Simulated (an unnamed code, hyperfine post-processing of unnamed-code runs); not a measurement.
# 19F NMR of paramagnetic BaCoF4, part 2 of 2

Aim: the shifts that the unpaired electrons of Co give to the NMR lines of 19F and 137Ba in BaCoF4 at 340 K.

DFT, PBEsol+U, plane-wave PAW, default files, collinear spin, scalar-relativistic.

So far. Step 2 (The ferromagnetic state): Spin density in the bc plane of the conventional cell at fractional x = 0.000, with atoms of Ba and Co and F within 0.2 Å of it.

In doubt: where a d or f shell is part filled, a hybrid can land on a higher state (unnamed code), so the values of those runs are not to be relied on.

## 3. Reversing single moments

Above the ordering point the moments are not free: their couplings set the Weiss constant, which scales every shift. Reversing one ion measures these couplings, and shows at once how much of each shift that ion sends.

Input file input.yaml:

```yaml
crystal:
  lattice:
    - [2.10865, -7.32865, 0.0]
    - [2.10865, 7.32865, 0.0]
    - [0.0, 0.0, 5.8656]
  atoms:
    - { symbol: Ba, position: [0.1477359925, 0.8522640075, 0.4547635512] }
    - { symbol: Ba, position: [0.8522640075, 0.1477359925, 0.9547635512] }
    - { symbol: Co, position: [0.5860929196, 0.4139070804, 0.0028360414], spin: -2.6 }
    - { symbol: Co, position: [0.4139070804, 0.5860929196, 0.5028360414], spin: 2.6 }
    - { symbol: F, position: [0.9224419297, 0.0775580703, 0.5225833853] }
    - { symbol: F, position: [0.0775580703, 0.9224419297, 0.0225833853] }
    - { symbol: F, position: [0.5315858845, 0.4684141155, 0.3320735691] }
    - { symbol: F, position: [0.4684141155, 0.5315858845, 0.8320735691] }
    - { symbol: F, position: [0.3373231521, 0.6626768479, 0.2261591412] }
    - { symbol: F, position: [0.6626768479, 0.3373231521, 0.7261591412] }
    - { symbol: F, position: [0.3005541643, 0.6994458357, 0.6956443119] }
    - { symbol: F, position: [0.6994458357, 0.3005541643, 0.1956443119] }
magnetization:
  spin_polarized: true
kpoints:
  mp_grid: { grid: [5, 5, 4] }
scf:
  lower_state_search: "off"
  occupations: { method: fermi_dirac, width: 0.02 }
hamiltonian:
  xc: pbesol
  hubbard: [{ species: Co, l: d, u_eff: 3.3 }]
output:
  efg:
    contact_densities: true
    quadrupole_moments_barn: { Ba: 0.236, Co: 0.42 }
  forces: false
```

On the command line:

```console
$ dft run input.yaml --threads 4 --pin off --max-ram 8192MiB --backend cpu --events-out ev --progress --plain --runs-dir out
```

The program printed:

```text
[a pick of lines, long numbers rounded; other set-up, energy and force rows are left out]
[...]
atom   1  Ba V_zz =   +12.855213   η = 0.0848   by run symmetry: allowed   C_q = +73.3577 MHz
[...]
atom   2  Ba V_zz =   +12.855152   η = 0.0849   by run symmetry: allowed   C_q = +73.3573 MHz
[...]
atom   3  Co V_zz =   -23.099911   η = 0.0735   by run symmetry: allowed   C_q = -234.5924 MHz
[...]
atom   4  Co V_zz =   -23.099540   η = 0.0735   by run symmetry: allowed   C_q = -234.5886 MHz
[...]
atom   5  F  V_zz =    +8.338343   η = 0.1318   by run symmetry: allowed
[...]
atom   6  F  V_zz =    +8.338504   η = 0.1318   by run symmetry: allowed
[...]
atom   7  F  V_zz =    +7.852185   η = 0.4914   by run symmetry: allowed
[...]
atom   8  F  V_zz =    +7.852190   η = 0.4914   by run symmetry: allowed
[...]
atom   9  F  V_zz =    +5.645676   η = 0.2898   by run symmetry: allowed
[...]
atom  10  F  V_zz =    +5.645817   η = 0.2898   by run symmetry: allowed
[...]
atom  11  F  V_zz =    +4.621690   η = 0.3281   by run symmetry: allowed
[...]
atom  12  F  V_zz =    +4.621828   η = 0.3280   by run symmetry: allowed
[...]
Occupation matrices written to <dir>
```

Run time: 39 s. Hardware: 4 threads of Arm Neoverse V2, shared host; peak memory 1.1 GiB; 2.5 min of CPU time.

The parallel state has -28324.3493 eV at zero smearing. Each flip reverses one ion with all its periodic images. It gives an energy and, by half the change of the contact field, the share of that set of ions in each shift at 340 K (ppm; atoms of one site can get unlike shares):

```csv
atom reversed,energy (eV),change (meV),F(1),F(2),F(3),F(4),Ba
Co3,-28324.3857,-36.4,165 / 19200,9740 / 10000,49 / 9160,236 / 8620,-26 / 604
```

In mean-field theory Θ = ΔE (S + 1) / (6 S k_B): Θ = -117 K. Couplings between an ion and its own images are missing, and in this cell images lie no farther than 1.2 times the shortest distance between magnetic ions, so couplings that may matter are lost and this Θ is not relied on. Θ = 0 is used for the shifts.

## 4. Cost against result

Spin transfer to the ligands hangs on how far the functional delocalises the open shell, so other levels show how much the fields depend on it.

Contact fields (T) with all moments parallel; times on 4 threads of Arm Neoverse V2, shared host. HSE06 ran on a 4×4×3 mesh, against 5×5×4 for the first row.

```csv
level,moment (μB),time,F(1),F(2),F(3),F(4),Ba
PBEsol +U Co 3.3 eV,6.00,37 s,5.87,6.00,2.80,2.69,0.176
PBEsol +U Co 5 eV,6.00,39 s,5.48,5.63,2.63,2.55,0.162
PBEsol,6.00,34 s,5.76,6.35,2.97,3.00,0.267
HSE06 (in doubt),6.00,2.4 min,5.88,6.22,3.11,2.92,-0.0452
```

## 5. Scaling to the paramagnet

The shift is δ = B · g μB (S + 1) / (3 k_B (T − Θ)) with g = 2; at 340 K and Θ = 0 K one tesla gives 3293 ppm. The anisotropy is a sum over point dipoles on the Co ions, scaled alike; on atoms bound to Co, spin in their own p shell adds an anisotropy that this leaves out.

```csv
site,nucleus,δ_iso (ppm),with the calculated Θ,reduced anisotropy (ppm),asymmetry
F(1),19F,19300,14400,3680,0.07
F(2),19F,19800,14700,3470,0.11
F(3),19F,9210,6840,2280,0.12
F(4),19F,8860,6580,2380,0.02
Ba,137Ba,578,430,164,0.83
```

The reduced anisotropy is δ_zz − δ_iso, with zz the principal value farthest from δ_iso. The Weiss constant adds its own doubt: exchange couplings from semilocal functionals with a U can miss even their sign, and a Θ lower by 100 K would lower every shift by 23 %.

## 6. What came out

```json
{
  "spin of Co": "1.50",
  "Weiss constant, mean field (rough, not used)": "-117 K",
  "19F contact shift at 340 K, Θ = 0 K": "19300, 19800, 9210, 8860 ppm",
  "137Ba contact shift at 340 K, Θ = 0 K": "578 ppm"
}
```

At 340 K the Co moments shift 19F on F(1) by 19300 ppm, 19F on F(2) by 19800 ppm, 19F on F(3) by 9210 ppm, 19F on F(4) by 8860 ppm and 137Ba on Ba by 578 ppm, scaled with a pure Curie law. No measured Weiss constant is at hand, and the one from single flips is too rough to scale with, so the shifts are given for a pure Curie law; each 30 K of Θ would move them by about 9 %. The calculated Θ of -117 K would multiply them by 0.74. Over the levels shown that keep the moment and carry no mark, the field at F(1) runs from 5.48 T (PBEsol +U Co 5 eV) to 5.87 T (PBEsol +U Co 3.3 eV). 2 further runs of this session (trial settings, or flips that did not finish) are not shown. All this holds only well above the ordering temperature and the strongest exchange, neither of which is computed. The orbital (chemical) shift and the pseudocontact shift from g anisotropy are not included. The moment is taken as spin only; Co in this state can carry an orbital part, which raises the real effective moment. For anions bound to the magnetic ion the point-dipole anisotropy lacks the spin in their own p orbitals, and their lines are broad and relax fast. On F(3) and F(4) total and valence fields differ by over a quarter of the total (by up to 0.31 times the total); that core part hangs on the functional and on the program's treatment of the cores, and where it exceeds the total neither size nor sign of the shift is settled. The dipole sum is for a spherical crystallite; bulk susceptibility, which broadens real lines, and quadrupolar couplings are left out.

[Logs are printed without paths, hosts, clocks, repeated set-up lines and the standing remarks that a program may print on its own settings, such as how far it seeks lower states.]

[Hosts, paths, dates, database ids (printed as entryN), source tags and the programs' standing remarks are cut or masked in the printed files.]
